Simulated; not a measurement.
# The substitutional impurity F_P in BP (F-43m) at charge 0, part 2 of 2

Aim: the structure, spin and electronic states of F_P in BP (F-43m) with charge 0. The model is a cell of 54 host atoms with 1 P taken out and 1 F put in.

Plane-wave PAW DFT, r2SCAN; relaxation and single points of a defect supercell.

So far. Step 2 (Relaxing the atoms, r2SCAN): Among the atoms that came to bonding distance: B29–F10 1.42 Å (from 1.96).

## Step 3: Levels and charges at this geometry

Level of this step: plane-wave PAW DFT, r2SCAN; single point of a neutral defect supercell on the structure relaxed with r2SCAN; PAW set soft_1.

This run also reports how far each state near the gap is spread, and the spin density at the nuclei.

Contents of q0_M2.point/input.yaml:

```yaml
crystal:
  checkpoint: "../q0_M2.relax.run"
  host: checkpoint
basis:
  ecutwfc: 500
  xc_grid: 2
hamiltonian:
  xc: r2scan
  pseudopotentials: { kind: paw, paw: { folder: soft_1 } }
kpoints:
  mp_grid: { grid: [2, 2, 2], shift: [0.5, 0.5, 0.5] }
magnetization:
  spin_polarized: true
  initial_magnetization: 2
  spin_locking: { lock_magnetization: hard }
scf:
  occupations: { method: fixed }
  max_iter: 80
output:
  forces: true
  eigenvalues: true
  charged_corrections:
    epsilon: 9.31
    static_epsilon: 9.42
    defect_position: [0.25, 0.583333, 0.583333]
  eigenstates: { localisation: true }
  populations: true
  efg: {}
  band_densities: [{ bands: [v1, v1] }, { bands: [c1, c1] }]
  write_density: true
  write_potential: true
  volumetric_format: npy
checkpoint:
  read: "../q0_M2.relax.run"
  write: "../q0_M2.point.run"
  compress: false
  write_wavefunctions: false
  write_every: 100000
```

Run with:

```
$ dft run input.yaml --threads 4 --pin off --max-ram 7536MiB --backend cpu --events-out ev --progress --plain --runs-dir out
```

Numbers of over 12 decimals in the logs are rounded to 6 here.

Log:

```text
[...]
crystal.checkpoint: the structure is that of <dir>, a `relax` run, at its step 11: its result, under r2scan at a charge of 0 e; 54 atoms read, 0 with a starting moment; crystal.structure_sha256 for this input is
[...]
Crystal: 54 atoms, lattice volume = 630.129 Å³
Basis set: ecut = 500 eV, 16049 PW (Γ), exchange–correlation on 144×144×144 points (8 copies of the dense FFT grid, shifted against one another)
Bands: 164, of which v1, the nominal top of the filled ones, is band 109 counted from 1 (108 counted from 0)
Symmetry: 1 space group operations
[...]
k-points: 4 of 8 (time reversal used)
[...]
Stability of the state it starts from, as read at its close in the collinear treatment: not read, because the mixer in use, unlike msr1, does not test its closes by its own steps (another_mixer); its run was given moments
Starting moments: Σ|m| = 2 μB on 54 of 54 sites; this step starts from the density that it was given
[...]
SCF iter   1: F=—  HF=-24796.191298 eV  |F-HF|=—  |Δ(HF+E_count)|=         —  Δρ=5.93e-7 (↑5.93e-7 ↓4.79e-7)  dr2=5.79e-9  dr2_τ=8.34e-11  dr2_m=1.51e-10  M=2.000 μB ∫|m|=2.291 μB  β_m=1.20  ethr=8.43e-12  ⟨swp⟩=4.0  Hψ=3100  notcnv=0
[...]
SCF iter   2: F=-24796.191298 eV  HF=-24796.191298 eV  |F-HF|=7.64e-10  |Δ(HF+E_count)|=  4.26e-10  Δρ=4.19e-7 (↑4.19e-7 ↓3.73e-7)  dr2=3.48e-9  dr2_τ=4.18e-11  dr2_m=1.74e-11  M=2.000 μB ∫|m|=2.291 μB  ethr=2.65e-12  ⟨swp⟩=8.1  Hψ=5942  notcnv=0
SCF 1 converged in 2 iterations: F = -24796.191298 eV  dr2 = 3.48e-9
[...]
this state was not tested for a lower state beside it, because the mixer in use, unlike msr1, does not test its closes by its own steps (another_mixer; see scf.mixing.algorithm and scf.lower_state_search)
SCF converged after 2 iterations
Magnetization: 2.0000 μB (110.0000 up, 108.0000 down)
Absolute magnetization: 2.2977 μB (∫|ρ↑−ρ↓|, with the PAW one-centre terms)
[...]
Per-site moments (μB) at R_I (Å): [(0.0027743, 0.809649), (-0.000762064, 0.810327), (0.00813854, 0.809015), [... 51 left out ...]
Free energy (F): -24796.191298 eV
[...]
Internal energy: -24796.191298 eV  (E = F + TS)
E sigma→0 (E₀):  -24796.191298 eV
Fermi energy:    9.918431 (↑ 10.123086, ↓ 8.599288) eV
[...]
--- Forces (eV/Å), atoms counted from 1 ---
  atom   1  B      0.00022539    -0.00004902     0.00043928
  atom   2  P     -0.00163255     0.00031379    -0.00108782
  [... 5 atoms left out ...]
  atom   8  P     -0.00102534    -0.00023201     0.00151307
  [... 1 atom left out ...]
  atom  10  F     -0.00143205     0.00019293     0.00025832
  [... 6 atoms left out ...]
  atom  17  B     -0.00164278     0.00062740    -0.00142829
  [... 8 atoms left out ...]
  atom  26  P     -0.00096715    -0.00110312     0.00087993
  [... 1 atom left out ...]
  atom  28  P      0.00130006     0.00099771     0.00011780
  atom  29  B      0.00058779    -0.00075867     0.00022909
  [... 3 atoms left out ...]
  atom  33  B     -0.00127830    -0.00008792    -0.00029042
  [... 1 atom left out ...]
  atom  35  B     -0.00163791    -0.00004635    -0.00038254
  [... 10 atoms left out ...]
  atom  46  P      0.00247036    -0.00003060    -0.00069411
  [... 1 atom left out ...]
  atom  48  P      0.00112880    -0.00146132    -0.00098942
  [... 6 atoms left out ...]
  max |Σ_I F_I| component: 2.37e-3 eV/Å
--- PAW observables at the nuclei: V_zz in 10²¹ V/m², potentials from the cell's mean, atoms counted from 1 ---
  [... 14 lines on atoms farther from the defect left out ...]
  atom   8  P  V_zz =    -0.561854   η = 0.6028   by run symmetry: allowed
            electrostatic potential = -1494.897889 V   contact ρ = 16083.727188 e/Å³   contact ρ_s (e/Å³): all electrons -0.050497, valence -0.034518
  [... 2 lines on atoms farther from the defect left out ...]
  atom  10  F  V_zz =   +15.757100   η = 0.0378   by run symmetry: allowed
[...]
atom  17  B  V_zz =    +1.701612   η = 0.0287   by run symmetry: allowed
[...]
atom  26  P  V_zz =    -0.801351   η = 0.6654   by run symmetry: allowed
[...]
atom  28  P  V_zz =    -0.983119   η = 0.4822   by run symmetry: allowed
[...]
atom  29  B  V_zz =    +0.940591   η = 0.0018   by run symmetry: allowed
[...]
atom  33  B  V_zz =    +1.696928   η = 0.0287   by run symmetry: allowed
[...]
atom  35  B  V_zz =    +1.393225   η = 0.0125   by run symmetry: allowed
[...]
atom  46  P  V_zz =    -0.559945   η = 0.6089   by run symmetry: allowed
[...]
atom  48  P  V_zz =    -0.799632   η = 0.6672   by run symmetry: allowed
[...]
--- Band table (eV; the first three rows and the last of 8) ---
[...]
[... further k-points left out ...]
--- Löwdin populations: 54 sites ---
  site symbol       q [e]    m [muB]
     0      B      3.6340     0.0056
     1      P      4.3006    -0.0013
  [... 5 atoms left out ...]
     7      P      4.2790    -0.0174
  [... 1 atom left out ...]
     9      F      7.3059     0.0401
  [... 6 atoms left out ...]
    16      B      3.4836     0.5222
  [... 8 atoms left out ...]
    25      P      4.2758    -0.0248
  [... 1 atom left out ...]
    27      P      4.2738    -0.0249
    28      B      3.1635     0.0365
  [... 3 atoms left out ...]
    32      B      3.4840     0.5231
  [... 1 atom left out ...]
    34      B      3.5102     0.5809
  [... 10 atoms left out ...]
    45      P      4.2790    -0.0174
  [... 1 atom left out ...]
    47      P      4.2758    -0.0248
  [... 6 atoms left out ...]
  spilling = 0.008603 (of n_electrons = 218.000000)
--- Band densities, each state counted as filled ---
  window                                       electrons  max residual (eV)  cut levels
  bands: [v1, v1]                    1.000000 + 1.000000             2.7e-5           0
  bands: [c1, c1]                    1.000000 + 1.000000             2.3e-5           0
```

Wall time 66 s (4 threads of Arm Neoverse V1, shared host); peak memory 3 GiB; 4.3 min of CPU time.

From eigenstates.tsv, first k-point; energies on the run's zero. The participation number counts the atoms that a state is spread over, of 54; bands count from 0.

| spin | band | energy (eV) | occupation | participation | largest share on | share |
| --- | --- | --- | --- | --- | --- | --- |
| down | 102 | 7.468 | 1.00 | 45.1 | P6 | 0.03 |
| down | 103 | 7.709 | 1.00 | 49.5 | B23 | 0.03 |
| down | 104 | 7.761 | 1.00 | 47.0 | B7 | 0.03 |
| down | 105 | 7.867 | 1.00 | 48.8 | B9 | 0.03 |
| down | 106 | 8.566 | 1.00 | 48.7 | B13 | 0.03 |
| down | 107 | 8.599 | 1.00 | 49.6 | B9 | 0.03 |
| down | 108 | 9.714 | 0.00 | 16.3 | B17 | 0.13 |
| down | 109 | 10.838 | 0.00 | 50.8 | B17 | 0.03 |
| down | 110 | 10.866 | 0.00 | 48.9 | B35 | 0.05 |
| down | 111 | 10.942 | 0.00 | 50.6 | B35 | 0.04 |
| down | 112 | 11.175 | 0.00 | 48.5 | B17 | 0.03 |
| up | 104 | 7.721 | 1.00 | 46.0 | B7 | 0.03 |
| up | 105 | 7.805 | 1.00 | 46.9 | B9 | 0.03 |
| up | 106 | 8.391 | 1.00 | 28.5 | B33 | 0.10 |
| up | 107 | 8.525 | 1.00 | 47.7 | B9 | 0.03 |
| up | 108 | 8.720 | 1.00 | 28.9 | B35 | 0.10 |
| up | 109 | 9.970 | 1.00 | 8.3 | B35 | 0.31 |
| up | 110 | 10.229 | 0.00 | 9.9 | B17 | 0.21 |
| up | 111 | 10.893 | 0.00 | 51.3 | P36 | 0.03 |
| up | 112 | 10.949 | 0.00 | 49.2 | B17 | 0.03 |
| up | 113 | 11.006 | 0.00 | 48.7 | P18 | 0.03 |
| up | 114 | 11.213 | 0.00 | 45.0 | B43 | 0.03 |

Under r2SCAN at the first k-point of a 2×2×2 shifted mesh, the highest filled state is spin up, spread over 8 of 54 atoms, and the lowest empty one, 0.26 eV below it, is spin down, spread over 16 of 54 atoms.

Valence electrons by atom (Löwdin), nearest atoms first, with the excess over far atoms of the same element, which can also hold differences between inequivalent host sites (the log counts sites from 0):

| atom | distance from the centre (Å) | electrons | excess |
| --- | --- | --- | --- |
| F10 | 0.57 | 7.306 | - |
| B29 | 1.99 | 3.163 | -0.463 |
| B33 | 2.24 | 3.484 | -0.143 |
| B17 | 2.24 | 3.484 | -0.143 |
| B35 | 2.26 | 3.510 | -0.117 |
| P8 | 3.20 | 4.279 | -0.022 |
| P26 | 3.20 | 4.276 | -0.025 |
| P46 | 3.20 | 4.279 | -0.022 |

The largest moments in the atoms' spheres: B35 0.22, B33 0.20, B17 0.20, F10 0.05, B31 0.02, B53 0.02 μB.

Contact couplings A = (2/3) μ0 ge μB gN μN ρs / (2S h), for each element's most abundant magnetic isotope:

| atom | isotope | distance from the centre (Å) | contact spin density (e/Å³) | A (MHz) |
| --- | --- | --- | --- | --- |
| F10 | 19F | 0.57 | 2.02 | 630.8 |
| B35 | 11B | 2.26 | 0.600 | 63.7 |
| B33 | 11B | 2.24 | 0.571 | 60.7 |
| B17 | 11B | 2.24 | 0.570 | 60.5 |
| P16 | 31P | 3.22 | -0.224 | -30.0 |
| P14 | 31P | 3.21 | -0.203 | -27.3 |
| P52 | 31P | 3.21 | -0.203 | -27.2 |
| B49 | 11B | 4.94 | 0.234 | 24.9 |
| B31 | 11B | 4.94 | 0.223 | 23.6 |
| B53 | 11B | 4.94 | 0.222 | 23.6 |

Spin density in the bc plane at fractional x = 0.250, through the centre, with atoms of P and F within 0.45 Å of it.

Ten even steps from '_' (-0.01 e/Å³) to '@' (0.13 e/Å³), each cell a mean:
```
______________________..________........______________
________....__________________________________________
__________..__________________________________________
______________________________________....____________
____________________________......____......__________
____________________..______..::----..__......________
..__________________..________..--++++::__....______..
....____....______....__..::..__::==##**::__________..
::..______..______....__..==##::__::==++==..________..
......____________....__..==@@++__..::----::________..
......____________________..::::____....::....________
__________________________________..........__________
____________________________....::::::::....__________
..__________________________....--==++==::..________..
....__________________________..--++##**--::..______..
....________________....________..--====--..________..
______________________________________..______________
______________________________________________________
______________________________________........________
..____________________________......__........______..
....__________________________......________________..
......________________________........______________..
......______________..________....::....____________..
____________________....______....::....______________
```
Columns run along b (9.6 Å), rows up along c (9.6 Å). Atoms in or near the plane, at fractional coordinates: P at (0.25, 0.25), P at (0.25, 0.58), P at (0.25, 0.92), P at (0.58, 0.25), F at (0.51, 0.61), P at (0.58, 0.92), P at (0.92, 0.25), P at (0.92, 0.58), P at (0.92, 0.92).

Electrostatic potential energy in the bc plane at fractional x = 0.250, through the centre, with atoms of P and F within 0.45 Å of it. With pseudopotentials it is smooth inside the atoms' cores, unlike the true potential.

Ten even steps from '0' (-40 eV) to '9' (13 eV), each cell a mean:
```
888850026888851026888851026
789860002789861002789861001
589984000489984000589984000
589998522589998522589998522
889999887889999987789999887
889999998889999998889999998
678988888678999999878888888
768875578767546999888875578
888851026888411599998851026
789860002789731289999961001
589984000589985589999984000
589998522589999999999998522
789999877789999999999999877
889999998889999999999999998
678988888678988999889988888
768875578768865578878875578
888851026888851026878851026
789861002689861002688861001
489984000489984000589984000
589998522589998522589998522
889999877789999877889999887
889999998889999998889999998
678988888678988987678988888
767875578768875578768875578
```
Columns run along b (9.6 Å; values clipped at the 3rd and 97th percentile), rows up along c (9.6 Å). Atoms in or near the plane, at fractional coordinates: P at (0.25, 0.25), P at (0.25, 0.58), P at (0.25, 0.92), P at (0.58, 0.25), F at (0.51, 0.61), P at (0.58, 0.92), P at (0.92, 0.25), P at (0.92, 0.58), P at (0.92, 0.92).

Valence density in the bc plane at fractional x = 0.250, through the centre, with atoms of P and F within 0.45 Å of it. It is the smooth field of the valence electrons, not physical close to the nuclei.

Ten steps, logarithmic in the rise over the least value, from '_' (0.04 × 1e0 e/Å³) to '@' (8.62 × 1e0 e/Å³), each cell a mean:
```
==--====++==--======----======--======--====++==--====
==------====::::====------====::::====------====::::==
==--::::--==----====--::::--==--::====--::::--==------
==--......--========--......--========--......--======
==--....__..--======--..____..::======--::......--====
==--::......::--====--::..____..::--==----::....::--==
==------::::----------------::....::----------::------
====================--==**##**--....::--==============
==--====++==--======--==##@@@@##--....::--==++==--====
==------====::--====----++%%@@%%++..__..::--====::::==
==--::::--==----====--..::++####==::______..--==------
==--......--========--..__..------..________..--======
==--....__..--======--..______......__________..--====
==--::......::--====--::........................::--==
==------::::------==------::::::::::::::::::::::------
====================================------============
==----======--======----======--================--====
==------====::::====------====::::====------====::::==
==--::::--==------==--::::--==----====--::::--==------
==--......--========--......--========--::..::--======
==--::..__..--======--....__..--======--::......--====
==--::......::--====--::......::--====--::......::--==
==------::::------==------::::------==------::::------
======================================================
```
Columns run along b (9.6 Å), rows up along c (9.6 Å). Atoms in or near the plane, at fractional coordinates: P at (0.25, 0.25), P at (0.25, 0.58), P at (0.25, 0.92), P at (0.58, 0.25), F at (0.51, 0.61), P at (0.58, 0.92), P at (0.92, 0.25), P at (0.92, 0.58), P at (0.92, 0.92).

From the caveats of place-levels on the r2SCAN run of this state at a 2×2×2 shifted mesh, each cut to its opening words:

- charge 0 (2 μB): its moments are held at its close (magnetization.spin_locking), by a field of 0.128 eV a Bohr magneton, and its energy and levels are of the state that this [...]
- charge 0 (2 μB): flagged: stability check not made

## Step 4: Results

```yaml
charge: 0
total_moment: 2.00 μB, locked in the input
energy_over_the_lowest_state_of_this_charge_uncorrected: 0.33 eV
energy_gained_in_the_first_finished_relaxation_of_this_state_as_set_up: 3.56 eV, from the randomly displaced start
largest_displacement_from_the_ideal_sites: 0.57 Å
neighbours_of_f10: B 1.42, B 2.49, B 2.49, B 2.51, P 2.77, P 2.77, P 2.77 Å
move_of_f10_off_its_site: 0.57 Å
highest_filled_state_at_the_first_k_point: spin up, spread over 8 of 54 atoms
lowest_empty_state_at_the_first_k_point: 0.26 eV below it, spin down, spread over 16 of 54 atoms
largest_contact_hyperfine_coupling: 631 MHz (19F, F10)
```

At charge 0 the cell relaxes by 3.56 eV from its start (a figure that depends in part on that start) in its first finished relaxation; after the last one (r2SCAN) atoms stand up to 0.57 Å from the ideal sites; at the first k-point the highest filled state is spread over 8 of 54 atoms and the lowest empty one lies 0.26 eV below it. place-levels (r2SCAN) holds charge 0 at 0 μB (lowest) and 2 μB (0.33 eV over the lowest), and puts (+1/0) at 0.44 eV and (0/−1) at 1.42 eV above the valence top, with a gap of 1.41 eV. Another run of this charge, with another spin or start, lies 0.33 eV lower under r2SCAN at a 2×2×2 shifted mesh, so this is not the ground state. The energy fell by 3.564 eV from the randomly displaced start; against the sites as typed, F10 ends farthest off, by 0.57 Å, once the mean shift is taken out. Limits: r2SCAN makes the gap too small and tends to spread out bound carriers.

[Logs are printed without paths, hosts, clocks, repeated set-up lines and the standing remarks that a program may print on its own settings, such as how far it seeks lower states.]

[Hosts, paths, dates, database ids (printed as entryN), source tags and the programs' standing remarks are cut or masked in the printed files.]

[A defect's name tells the site on which it was built; relaxed atoms can leave that site.]

[For some hosts the program warned that the k-mesh of the response run may be too coarse for force constants and the static dielectric constant; such warnings are not shown here.]
